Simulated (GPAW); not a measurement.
# Local fields in the dielectric function of TiO2 (C2/m), part 2 of 2

Wanted: the dielectric function of TiO2 (C2/m), with cost.

GPAW 26.7.0; LDA and many-body steps on it, plane waves.

So far. Step 3 (RPA response): The static value is 5.66. Step 4 (ALDA response): The static value is 5.75.

### Step 5. RPA response, local-field cutoff (8×8×4 mesh, 195 bands, screening to 15 eV, broadening 0.2 eV)

This step: linear response, RPA, on LDA, plane waves, PAW.

File run.py:

```python
import json
import numpy as np
from gpaw.mpi import world
from gpaw.response.df import DielectricFunction

df = DielectricFunction('full.gpw',
    ecut=15,
    nbands=195,
    eta=0.2,
    frequencies={'type': 'nonlinear', 'domega0': 0.05, 'omega2': 10.0},
    intraband=False,
    txt='df.txt')
res = {'optical': {}, 'eels': []}
for d in 'xyz':
    y0, y = df.get_dielectric_function(direction=d, xc='RPA', filename=None)
    res['optical'][d] = [y0.real, y0.imag, y.real, y.imag]
res['w'] = df.get_frequencies()
for q_c in [[0.5, 0, 0]]:
    res['eels'].append(df.get_eels_spectrum(q_c=q_c, xc='RPA', filename=None))

if world.rank == 0:
    with open('result.json', 'w') as f:
        json.dump(res, f, default=lambda x: x.tolist())
```

The run is started by

```sh
> mpirun -n 4 gpaw python run.py
```

Numbers of over 12 decimals in the logs are rounded to 6 here.

The program printed:

```text
Using integrator: PointIntegrator
NonLinearFrequencyDescriptor(from 0.000 to 108.559 eV, 396 points)
Nonperiodic BCs:  [False False False]
Using integrator: PointIntegrator
NonLinearFrequencyDescriptor(from 0.000 to 108.559 eV, 396 points)
Nonperiodic BCs:  [False False False]

Calculating chi0 body with:
    Ground state adapter containing:
    Number of spins: 1
    Number of kpoints: 256
    Number of irreducible kpoints: 78
    Number of completely occupied states: 48
    Number of partially occupied states: 48
    Occupied states memory: 46.875 M / cpu

    Linear response parametrization:
    q_c: [0.0, 0.0, 0.0]
    Number of frequency points: 396
    Planewave cutoff: 15.0
    Number of bands: 195
    Number of planewaves: 19
    Broadening (eta): 0.2
    comm.size: 4
    kncomm.size: 4
    blockcomm.size: 1

    Memory estimate of potentially large arrays:
        chi0_wGG: 2.181335 M / cpu
Integrating chi0 body.

Symmetries of q_c:
    Direct symmetries (Uq -> q): 4
    Indirect symmetries (TUq -> q): 0
In total 4 allowed symmetries.

  [... matrices ...]
78 groups of equivalent kpoints. 69.53125% reduction.

Integral kind: spectral function

Calculating chi0 optical extensions with:
    Ground state adapter containing:
    Number of spins: 1
    Number of kpoints: 256
    Number of irreducible kpoints: 78
    Number of completely occupied states: 48
    Number of partially occupied states: 48
    Occupied states memory: 46.875 M / cpu

    Linear response parametrization:
    Number of frequency points: 396
    Planewave cutoff: 15.0
    Number of bands: 195
    Number of planewaves: 19
    Broadening (eta): 0.2
Integrating chi0 head and wings.

Symmetries of q_c:
    Direct symmetries (Uq -> q): 4
    Indirect symmetries (TUq -> q): 0
In total 4 allowed symmetries.

  [... matrices ...]
78 groups of equivalent kpoints. 69.53125% reduction.

Integral kind: spectral function wings

Calculating chi0 body with:
    Ground state adapter containing:
    Number of spins: 1
    Number of kpoints: 256
    Number of irreducible kpoints: 78
    Number of completely occupied states: 48
    Number of partially occupied states: 48
    Occupied states memory: 46.875 M / cpu

    Linear response parametrization:
    q_c: [0.5, 0.0, 0.0]
    Number of frequency points: 396
    Planewave cutoff: 15.0
    Number of bands: 195
    Number of planewaves: 16
    Broadening (eta): 0.2
    comm.size: 4
    kncomm.size: 4
    blockcomm.size: 1

    Memory estimate of potentially large arrays:
        chi0_wGG: 1.546875 M / cpu
Integrating chi0 body.

Symmetries of q_c:
    Direct symmetries (Uq -> q): 2
    Indirect symmetries (TUq -> q): 0
In total 2 allowed symmetries.

  [... matrices ...]
132 groups of equivalent kpoints. 48.4375% reduction.

Integral kind: spectral function
```

The job ended after 4.4 min (4 MPI ranks of AMD EPYC 9R14 (Zen 4), shared host; peak memory 2.8 GiB; 17 min of CPU time).

Numbers from this step:

| Property | Result |
| --- | --- |
| ε at zero frequency | 5.844 |
| the same without local fields | 5.981 |

The static value is 5.84.

### Step 6. RPA response, fewer bands (8×8×4 mesh, 53 bands, screening to 50 eV, broadening 0.2 eV)

Changes to run.py since step 5:

```diff
@@ -6,4 +6,4 @@
 df = DielectricFunction('full.gpw',
-    ecut=15,
-    nbands=195,
+    ecut=50,
+    nbands=53,
     eta=0.2,
@@ -17,3 +17,3 @@
 res['w'] = df.get_frequencies()
-for q_c in [[0.5, 0, 0]]:
+for q_c in []:
     res['eels'].append(df.get_eels_spectrum(q_c=q_c, xc='RPA', filename=None))
```

The run is started by

```sh
> mpirun -n 4 gpaw python run.py
```

The program printed:

```text
Using integrator: PointIntegrator
NonLinearFrequencyDescriptor(from 0.000 to 59.815 eV, 345 points)
Nonperiodic BCs:  [False False False]
Using integrator: PointIntegrator
NonLinearFrequencyDescriptor(from 0.000 to 59.815 eV, 345 points)
Nonperiodic BCs:  [False False False]

Calculating chi0 body with:
    Ground state adapter containing:
    Number of spins: 1
    Number of kpoints: 256
    Number of irreducible kpoints: 78
    Number of completely occupied states: 48
    Number of partially occupied states: 48
    Occupied states memory: 46.875 M / cpu

[...]
Ground state adapter containing:
    Number of spins: 1
    Number of kpoints: 256
    Number of irreducible kpoints: 78
    Number of completely occupied states: 48
    Number of partially occupied states: 48
    Occupied states memory: 46.875 M / cpu

    Linear response parametrization:
    Number of frequency points: 345
    Planewave cutoff: 50.0
    Number of bands: 53
    Number of planewaves: 123
    Broadening (eta): 0.2
Integrating chi0 head and wings.

Symmetries of q_c:
    Direct symmetries (Uq -> q): 4
    Indirect symmetries (TUq -> q): 0
In total 4 allowed symmetries.

  [... matrices ...]
78 groups of equivalent kpoints. 69.53125% reduction.

Integral kind: spectral function wings
```

It took 20 s on 4 MPI ranks; peak memory 2.3 GiB.

Numbers from this step:

| Item | Value |
| --- | --- |
| ε at zero frequency | 2.923 |
| the same without local fields | 3.157 |

### Step 7. RPA response, scissors (8×8×4 mesh, 195 bands, screening to 50 eV, broadening 0.2 eV)

Changes to run.py since step 6:

```diff
@@ -7,3 +7,3 @@
     ecut=50,
-    nbands=53,
+    nbands=195,
     eta=0.2,
@@ -11,2 +11,3 @@
     intraband=False,
+    eshift=1.5,
     txt='df.txt')
```

The run is started by

```sh
> mpirun -n 4 gpaw python run.py
```

The program printed:

```text
Using integrator: PointIntegrator
NonLinearFrequencyDescriptor(from 0.000 to 108.559 eV, 396 points)
Nonperiodic BCs:  [False False False]
Using integrator: PointIntegrator
NonLinearFrequencyDescriptor(from 0.000 to 108.559 eV, 396 points)
Nonperiodic BCs:  [False False False]

Calculating chi0 body with:
    Ground state adapter containing:
    Number of spins: 1
    Number of kpoints: 256
    Number of irreducible kpoints: 78
    Number of completely occupied states: 48
    Number of partially occupied states: 48
    Occupied states memory: 46.875 M / cpu

[...]
Ground state adapter containing:
    Number of spins: 1
    Number of kpoints: 256
    Number of irreducible kpoints: 78
    Number of completely occupied states: 48
    Number of partially occupied states: 48
    Occupied states memory: 46.875 M / cpu

    Linear response parametrization:
    Number of frequency points: 396
    Planewave cutoff: 50.0
    Number of bands: 195
    Number of planewaves: 123
    Broadening (eta): 0.2
Integrating chi0 head and wings.

Symmetries of q_c:
    Direct symmetries (Uq -> q): 4
    Indirect symmetries (TUq -> q): 0
In total 4 allowed symmetries.

  [... matrices ...]
78 groups of equivalent kpoints. 69.53125% reduction.

Integral kind: spectral function wings
```

Wall time 2.7 min (4 MPI ranks); peak memory 3.3 GiB; 11 min of CPU time.

Numbers from this step:

```yaml
eps_at_zero_frequency: 4.726
the_same_without_local_fields: 4.956
```

The static value is 4.73.

### Step 8. RPA response, more bands than the file holds (8×8×4 mesh, 585 bands, screening to 30 eV, broadening 0.2 eV)

Changes to run.py since step 7:

```diff
@@ -6,4 +6,4 @@
 df = DielectricFunction('full.gpw',
-    ecut=50,
-    nbands=195,
+    ecut=30,
+    nbands=585,
     eta=0.2,
@@ -11,3 +11,2 @@
     intraband=False,
-    eshift=1.5,
     txt='df.txt')
```

The run is started by

```sh
> mpirun -n 4 gpaw python run.py
```

The program printed:

```text

--- the script ended with ---
AssertionError: (585, 227)
```

It took 14 s on 4 MPI ranks; peak memory 1 GiB.

The run stopped with an error after 14 s.

The fault put into this input: more bands than the file holds.

### Step 9. The runs together

Times are wall times on 4 MPI ranks of AMD EPYC 9R14 (Zen 4), shared host, good to a factor of about two.

```tsv
run	ε(0)	without local fields	time
RPA response	5.66	5.98	17 min
ALDA response	5.75	5.98	4.6 min
RPA response, local-field cutoff (8×8×4 mesh, 195 bands, screening to 15 eV, broadening 0.2 eV)	5.84	5.98	4.4 min
RPA response, fewer bands (8×8×4 mesh, 53 bands, screening to 50 eV, broadening 0.2 eV)	2.92	3.16	20 s
RPA response, scissors (8×8×4 mesh, 195 bands, screening to 50 eV, broadening 0.2 eV)	4.73	4.96	2.7 min
```

### Step 10. What came out

```yaml
rpa_response: ε(0) 5.66
alda_response: ε(0) 5.75
rpa_response_local_field_cutoff_8x8x4_mesh_195_bands_screening_to_15_ev_broadening_0p2_ev: ε(0) 5.84
rpa_response_fewer_bands_8x8x4_mesh_53_bands_screening_to_50_ev_broadening_0p2_ev: ε(0) 2.92
rpa_response_scissors_8x8x4_mesh_195_bands_screening_to_50_ev_broadening_0p2_ev: ε(0) 4.73
```

**Reading.** In the optical limit the electronic ε(0) is 5.66, against 5.98 without local fields. ALDA response: ε(0) = 5.75. RPA response, local-field cutoff (8×8×4 mesh, 195 bands, screening to 15 eV, broadening 0.2 eV): ε(0) = 5.84. RPA response, fewer bands (8×8×4 mesh, 53 bands, screening to 50 eV, broadening 0.2 eV): ε(0) = 2.92. RPA response, scissors (8×8×4 mesh, 195 bands, screening to 50 eV, broadening 0.2 eV): ε(0) = 4.73. ε(0) converges slowly with a Γ-centred mesh, and this one is not shown settled. Unless a shift is named, the levels are those of the density functional, and only a kernel with a long-range part can bind an exciton.

[Paths, hosts, dates, memory and timing lines, banners, echoed tables and standing remarks are left out of the program output.]

[Logs are printed without paths, hosts, clocks, repeated set-up lines and the standing remarks that a program may print on its own settings, such as how far it seeks lower states.]

[Runs of the session that timed out or met a known fault of the program may be left out.]

[Hosts, paths, dates, database ids (printed as entryN), source tags and the programs' standing remarks are cut or masked in the printed files.]
